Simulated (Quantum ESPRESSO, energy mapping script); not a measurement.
# Spin model of CrB2 from collinear orders (strain in the xy plane -3 %), part 2 of 2

How strongly do the moments of CrB2 couple under PBE, QE, GBRV? The plan is to run several orders and fit a Heisenberg model.

PBE; plane waves, collinear spin, no spin–orbit coupling.

So far. Step 5 (Compensated +− start in cell B (6 atoms)): The run ends antiferromagnetic, 50.31 meV a magnetic atom above the parallel order of its cell (energies taken at zero occupation width, not the printed F). Step 6 (Run 5 (parallel; cell C, 6 atoms)): The run ends ferromagnetic. For each magnetic atom its energy differs from the parallel run of the first cell by -0.59 meV, an error that one common reference would have brought in.

**7. Order 6: compensated +−, cell C of 6 atoms**

Level of this step: PBE, GBRV potentials (Quantum ESPRESSO).

This order reverses 4 of the 6 neighbours at 2.88 Å, 0 of the 2 neighbours at 3.07 Å and 8 of the 12 neighbours at 4.21 Å, counted for an average magnetic atom.

The input, pw.in:

```
&control
  calculation = 'scf'
  prefix = 'pw'
  outdir = './tmp/'
  pseudo_dir = './pseudo/'
  verbosity = 'low'
/
&system
  ibrav = 0
  nat = 6
  ntyp = 3
  ecutwfc = 45
  ecutrho = 360
  nbnd = 31
  occupations = 'smearing'
  smearing = 'fd'
  degauss = 0.00734986
  nspin = 2
  starting_magnetization(1) = 0.1786
  starting_magnetization(2) = -0.1786
/
&electrons
  conv_thr = 1.5e-08
  electron_maxstep = 120
  mixing_beta = 0.3
  mixing_mode = 'plain'
/
ATOMIC_SPECIES
  Cr1 51.9961 Cr.upf
  Cr2 51.9961 Cr.upf
  B 10.8100 B.upf
CELL_PARAMETERS angstrom
  -2.88090000 0.00000000 0.00000000
  0.00000000 0.00000000 -3.07000000
  0.00000000 -4.98986517 0.00000000
ATOMIC_POSITIONS crystal
  Cr1 0.50000000 0.00000000 0.50000000
  Cr2 0.00000000 0.00000000 0.00000000
  B 0.50000000 0.50000000 0.16666667
  B 0.00000000 0.50000000 0.66666667
  B 0.00000000 0.50000000 0.33333333
  B 0.50000000 0.50000000 0.83333333
K_POINTS automatic
  11 11 7 0 0 0
```

Launch:

```sh
OMP_NUM_THREADS=1 mpirun -n 4 pw.x -nk 4 -in pw.in > pw.out
```

The log of the run:

```text
[banner, memory and clock lines left out]
Program PWSCF v.7.5 starts
[...]
unit-cell volume          =     297.8187 (a.u.)^3
     number of atoms/cell      =            6
[...]
number of electrons       =        40.00
     number of Kohn-Sham states=           31
     kinetic-energy cutoff     =      45.0000  Ry
     charge density cutoff     =     360.0000  Ry
[...]
internal energy E=F+TS    =    -376.70483512 Ry
     The total energy is F=E-TS. E is the sum of the following terms:
     one-electron contribution =    -130.11650745 Ry
     hartree contribution      =      89.20681902 Ry
     xc contribution           =     -57.48736984 Ry
     ewald contribution        =    -278.30777685 Ry
     total magnetization       =     0.00 Bohr mag/cell
     absolute magnetization    =     2.54 Bohr mag/cell
     convergence has been achieved in  15 iterations
[key lines of the parts left out:]
!    total energy              =    -376.71173472 Ry
the Fermi energy is    17.7093 ev
```

Run time: 62 s. Hardware: 4 MPI ranks of Arm Neoverse V2, shared host; peak memory 0.57 GiB; 4.1 min of CPU time.

The run ends antiferromagnetic, 46.58 meV a magnetic atom below the parallel order of its cell (energies taken at zero occupation width, not the printed F).

**8. Order 7: parallel, cell D of 9 atoms**

The parallel order again, as the reference for this cell.

The input, pw.in:

```
&control
  calculation = 'scf'
  prefix = 'pw'
  outdir = './tmp/'
  pseudo_dir = './pseudo/'
  verbosity = 'low'
/
&system
  ibrav = 0
  nat = 9
  ntyp = 2
  ecutwfc = 45
  ecutrho = 360
  nbnd = 49
  occupations = 'smearing'
  smearing = 'fd'
  degauss = 0.00734986
  nspin = 2
  starting_magnetization(1) = 0.1786
/
&electrons
  conv_thr = 2.2e-08
  electron_maxstep = 120
  mixing_beta = 0.3
  mixing_mode = 'plain'
/
ATOMIC_SPECIES
  Cr 51.9961 Cr.upf
  B 10.8100 B.upf
CELL_PARAMETERS angstrom
  1.44045000 -2.49493259 -3.07000000
  -2.88090000 0.00000000 -3.07000000
  1.44045000 2.49493259 -3.07000000
ATOMIC_POSITIONS crystal
  Cr 0.66666667 0.66666667 0.66666667
  Cr 0.33333333 0.33333333 0.33333333
  Cr 0.00000000 0.00000000 0.00000000
  B 0.16666667 0.50000000 0.83333333
  B 0.83333333 0.16666667 0.50000000
  B 0.50000000 0.83333333 0.16666667
  B 0.50000000 0.16666667 0.83333333
  B 0.16666667 0.83333333 0.50000000
  B 0.83333333 0.50000000 0.16666667
K_POINTS automatic
  8 8 8 0 0 0
```

The log of the run:

```text
[banner, memory and clock lines left out]
Program PWSCF v.7.5 starts
[...]
unit-cell volume          =     446.7281 (a.u.)^3
     number of atoms/cell      =            9
[...]
number of electrons       =        60.00
     number of Kohn-Sham states=           49
     kinetic-energy cutoff     =      45.0000  Ry
     charge density cutoff     =     360.0000  Ry
[...]
internal energy E=F+TS    =    -565.04558315 Ry
     The total energy is F=E-TS. E is the sum of the following terms:
     one-electron contribution =    -195.16661785 Ry
     hartree contribution      =     133.76962972 Ry
     xc contribution           =     -86.18693003 Ry
     ewald contribution        =    -417.46166500 Ry
     total magnetization       =     2.85 Bohr mag/cell
     absolute magnetization    =     2.95 Bohr mag/cell
     convergence has been achieved in  15 iterations
[key lines of the parts left out:]
!    total energy              =    -565.05859856 Ry
the Fermi energy is    17.6584 ev
```

Run time: 86 s. Hardware: 4 MPI ranks; peak memory 0.69 GiB.

The run ends ferromagnetic. For each magnetic atom its energy differs from the parallel run of the first cell by -0.29 meV, an error that one common reference would have brought in.

**9. Run 8 (uncompensated ++−; cell D, 9 atoms)**

This order reverses 4 of the 6 neighbours at 2.88 Å, 1.33 of the 2 neighbours at 3.07 Å and 4 of the 12 neighbours at 4.21 Å, counted for an average magnetic atom.

Changes to pw.in since step 8:

```diff
@@ -10,6 +10,6 @@
   nat = 9
-  ntyp = 2
+  ntyp = 3
   ecutwfc = 45
   ecutrho = 360
-  nbnd = 49
+  nbnd = 46
   occupations = 'smearing'
@@ -19,2 +19,3 @@
   starting_magnetization(1) = 0.1786
+  starting_magnetization(2) = -0.1786
 /
@@ -27,3 +28,4 @@
 ATOMIC_SPECIES
-  Cr 51.9961 Cr.upf
+  Cr1 51.9961 Cr.upf
+  Cr2 51.9961 Cr.upf
   B 10.8100 B.upf
@@ -34,5 +36,5 @@
 ATOMIC_POSITIONS crystal
-  Cr 0.66666667 0.66666667 0.66666667
-  Cr 0.33333333 0.33333333 0.33333333
-  Cr 0.00000000 0.00000000 0.00000000
+  Cr1 0.66666667 0.66666667 0.66666667
+  Cr1 0.33333333 0.33333333 0.33333333
+  Cr2 0.00000000 0.00000000 0.00000000
   B 0.16666667 0.50000000 0.83333333
```

The log of the run:

```text
[banner, memory and clock lines left out]
Program PWSCF v.7.5 starts
[...]
unit-cell volume          =     446.7281 (a.u.)^3
     number of atoms/cell      =            9
[...]
number of electrons       =        60.00
     number of Kohn-Sham states=           46
     kinetic-energy cutoff     =      45.0000  Ry
     charge density cutoff     =     360.0000  Ry
[...]
internal energy E=F+TS    =    -565.04102516 Ry
     The total energy is F=E-TS. E is the sum of the following terms:
     one-electron contribution =    -195.12169823 Ry
     hartree contribution      =     133.71203133 Ry
     xc contribution           =     -86.16969327 Ry
     ewald contribution        =    -417.46166500 Ry
     total magnetization       =     0.64 Bohr mag/cell
     absolute magnetization    =     2.85 Bohr mag/cell
     convergence has been achieved in  19 iterations
[key lines of the parts left out:]
!    total energy              =    -565.05502109 Ry
the Fermi energy is    17.6894 ev
```

It took 1.8 min on 4 MPI ranks; peak memory 0.63 GiB.

The run ends ferrimagnetic, 18.45 meV a magnetic atom above the parallel order of its cell (energies taken at zero occupation width, not the printed F).

**10. Run 9 (parallel; cell E, 9 atoms)**

The parallel order again, as the reference for this cell.

This run holds the same structure in another cell (a 4.210 → 2.881 Å, b 4.210 → 2.881 Å, c 4.210 → 9.210 Å, α 72.7 → 90.0°, β 72.7 → 90.0°, γ 72.7 → 120.0°).

The input, pw.in:

```
&control
  calculation = 'scf'
  prefix = 'pw'
  outdir = './tmp/'
  pseudo_dir = './pseudo/'
  verbosity = 'low'
/
&system
  ibrav = 0
  nat = 9
  ntyp = 2
  ecutwfc = 45
  ecutrho = 360
  nbnd = 49
  occupations = 'smearing'
  smearing = 'fd'
  degauss = 0.00734986
  nspin = 2
  starting_magnetization(1) = 0.1786
/
&electrons
  conv_thr = 2.2e-08
  electron_maxstep = 120
  mixing_beta = 0.3
  mixing_mode = 'plain'
/
ATOMIC_SPECIES
  Cr 51.9961 Cr.upf
  B 10.8100 B.upf
CELL_PARAMETERS angstrom
  2.88090000 0.00000000 0.00000000
  -1.44045000 2.49493259 0.00000000
  0.00000000 0.00000000 9.21000000
ATOMIC_POSITIONS crystal
  Cr 0.00000000 0.00000000 0.00000000
  Cr 0.00000000 0.00000000 0.33333333
  Cr 0.00000000 0.00000000 0.66666667
  B 0.33333333 0.66666667 0.16666667
  B 0.33333333 0.66666667 0.50000000
  B 0.33333333 0.66666667 0.83333333
  B 0.66666667 0.33333333 0.16666667
  B 0.66666667 0.33333333 0.50000000
  B 0.66666667 0.33333333 0.83333333
K_POINTS automatic
  13 13 4 0 0 0
```

The log of the run:

```text
[banner, memory and clock lines left out]
Program PWSCF v.7.5 starts
[...]
unit-cell volume          =     446.7281 (a.u.)^3
     number of atoms/cell      =            9
[...]
number of electrons       =        60.00
     number of Kohn-Sham states=           49
     kinetic-energy cutoff     =      45.0000  Ry
     charge density cutoff     =     360.0000  Ry
[...]
internal energy E=F+TS    =    -565.04558940 Ry
     The total energy is F=E-TS. E is the sum of the following terms:
     one-electron contribution =    -195.17054539 Ry
     hartree contribution      =     133.77726272 Ry
     xc contribution           =     -86.19064173 Ry
     ewald contribution        =    -417.46166500 Ry
     total magnetization       =     2.91 Bohr mag/cell
     absolute magnetization    =     3.02 Bohr mag/cell
     convergence has been achieved in  16 iterations
[key lines of the parts left out:]
!    total energy              =    -565.05859882 Ry
the Fermi energy is    17.6611 ev
```

It took 85 s on 4 MPI ranks; peak memory 0.57 GiB.

The run ends ferromagnetic. For each magnetic atom its energy differs from the parallel run of the first cell by -0.31 meV, an error that one common reference would have brought in.

**11. Uncompensated ++− start in cell E (9 atoms)**

Reversing part of the moments probes the couplings between the two sets.

Changes to pw.in since step 10:

```diff
@@ -10,6 +10,6 @@
   nat = 9
-  ntyp = 2
+  ntyp = 3
   ecutwfc = 45
   ecutrho = 360
-  nbnd = 49
+  nbnd = 46
   occupations = 'smearing'
@@ -19,2 +19,3 @@
   starting_magnetization(1) = 0.1786
+  starting_magnetization(2) = -0.1786
 /
@@ -27,3 +28,4 @@
 ATOMIC_SPECIES
-  Cr 51.9961 Cr.upf
+  Cr1 51.9961 Cr.upf
+  Cr2 51.9961 Cr.upf
   B 10.8100 B.upf
@@ -34,5 +36,5 @@
 ATOMIC_POSITIONS crystal
-  Cr 0.00000000 0.00000000 0.00000000
-  Cr 0.00000000 0.00000000 0.33333333
-  Cr 0.00000000 0.00000000 0.66666667
+  Cr1 0.00000000 0.00000000 0.00000000
+  Cr1 0.00000000 0.00000000 0.33333333
+  Cr2 0.00000000 0.00000000 0.66666667
   B 0.33333333 0.66666667 0.16666667
```

The log of the run:

```text
Program PWSCF v.7.5 starts
[...]
unit-cell volume          =     446.7281 (a.u.)^3
     number of atoms/cell      =            9
[...]
number of electrons       =        60.00
     number of Kohn-Sham states=           46
     kinetic-energy cutoff     =      45.0000  Ry
     charge density cutoff     =     360.0000  Ry
     scf convergence threshold =      2.2E-08
[...]
Exchange-correlation=  SLA  PW   PBX  PBC
[...]
total energy              =    -565.06224324 Ry
     estimated scf accuracy    <       0.19764736 Ry
     total magnetization       =     2.91 Bohr mag/cell
     absolute magnetization    =     3.09 Bohr mag/cell
     iteration # 65     ecut=    45.00 Ry     beta= 0.30
[...]
total energy              =    -565.05365397 Ry
     estimated scf accuracy    <       0.34395865 Ry
     total magnetization       =     3.15 Bohr mag/cell
     absolute magnetization    =     3.35 Bohr mag/cell
     iteration # 66     ecut=    45.00 Ry     beta= 0.30
```

Run time: 6.9 min. Hardware: 4 MPI ranks; peak memory 0.7 GiB.

The run was stopped unfinished when the time set aside for it ran out, so what it printed is not taken as a result.

**12. The fit**

Each energy difference is a sum of couplings weighted by the pairs that the order reverses. A few near shells are fitted to the differences by least squares. Energies are those extrapolated to zero occupation width, not the free energies F.

The orders that converged (zero: parallel moments in the same cell):

| order | atoms | energy (meV a magnetic atom) | moments (μB) | moments kept as typed | opposed neighbours at 2.88, 3.07, 4.21 Å |
| --- | --- | --- | --- | --- | --- |
| parallel in cell A | 6 | 0.00 | 0.87 | yes | 0, 0, 0 |
| compensated +− in cell A | 6 | 27.22 | 0.92 | yes | 4, 2, 4 |
| parallel in cell B | 6 | 0.00 | 0.90 | yes | 0, 0, 0 |
| compensated +− in cell B | 6 | 50.31 | 0.61 | yes | 0, 2, 12 |
| parallel in cell C | 6 | 0.00 | 0.88 | yes | 0, 0, 0 |
| compensated +− in cell C | 6 | -46.58 | 1.09 | yes | 4, 0, 8 |
| parallel in cell D | 9 | 0.00 | 0.88 | yes | 0, 0, 0 |
| uncompensated ++− in cell D | 9 | 18.45 | 0.76 to 0.93 | yes | 4, 1.33, 4 |
| parallel in cell E | 9 | 0.00 | 0.90 | yes | 0, 0, 0 |

The Heisenberg fit (each pair counts twice, positive J is ferromagnetic):

| pair | distance (Å) | neighbours | J (meV) |
| --- | --- | --- | --- |
| Cr–Cr | 2.88 | 6 | -3.78 |
| Cr–Cr | 3.07 | 2 | 17.7 |
| Cr–Cr | 4.21 | 12 | -0.889 |

Adding the shell at 4.99 Å gives -2.6, 17, -0.73 and -1.7 meV, an exact solve that tests nothing.

Limits of this fit: moments change by up to 32 % between orders; it misses the energies by up to 8.5 meV, so no temperature is drawn; 1 of the orders did not finish or lost their signs.

**13. Beside the first set of runs**

The first set of orders, under PBE, QE, GBRV, strain in the xy plane +0 %, took 61 min of CPU time summed over its finished orders (seed run apart), these 53 min.

The two sets resolve different shells, so couplings and temperatures are not set side by side. The lowest order is compensated +− in cell C here and compensated +− in cell C in the first set.

**14. What came out**

```yaml
lowest_order_tried: compensated +− in cell C
largest_fitted_value_cr_cr_at_3p07_a: 17.7 meV
```

In words: Of the orders tried, CrB2 (strain in the xy plane -3 %) prefers the order “compensated +− in cell C” under PBE, QE, GBRV, with 4 of 6 neighbours at 2.88 Å, 0 of 2 neighbours at 3.07 Å and 8 of 12 neighbours at 4.21 Å opposed. The largest fitted coupling is the Cr–Cr pair at 3.07 Å, ferromagnetic at 18 meV. The orders also reverse pairs at 4.99, 5.76 and 5.86 Å, which are not fitted, so the fitted values hold their part too. With 4 differences for 3 couplings the fit misses by 8.5 meV at most, which is not small: farther shells, terms beyond the Heisenberg form or the mesh can cause that. In the fitted orders moments change by up to 32 % against the parallel run of the same cell, so a model of fixed spins is doubtful here. Every order is gapless on its mesh at this level. In a metal exchange reaches farther, and a short model of fixed moments is less apt.

10 further runs of the session are left out of this account and of its counts and ranges: runs hit by known faults of a program or its files, repeats, responses too ill-conditioned to give a U, cells squeezed past sense, harmless faults, or fits whose shells could not be counted again from the structure.

[Logs and program files are shortened in this print: banners, set-up blocks, solver, clock and traceback lines can be left out without a mark of their own.]

[Logs are printed without paths, hosts, clocks, repeated set-up lines and the standing remarks that a program may print on its own settings, such as how far it seeks lower states.]

[Hosts, paths, dates, database ids (printed as entryN), source tags and the programs' standing remarks are cut or masked in the printed files.]

[Where a cell is said to come from a database of computed structures, the database is the Materials Project.]
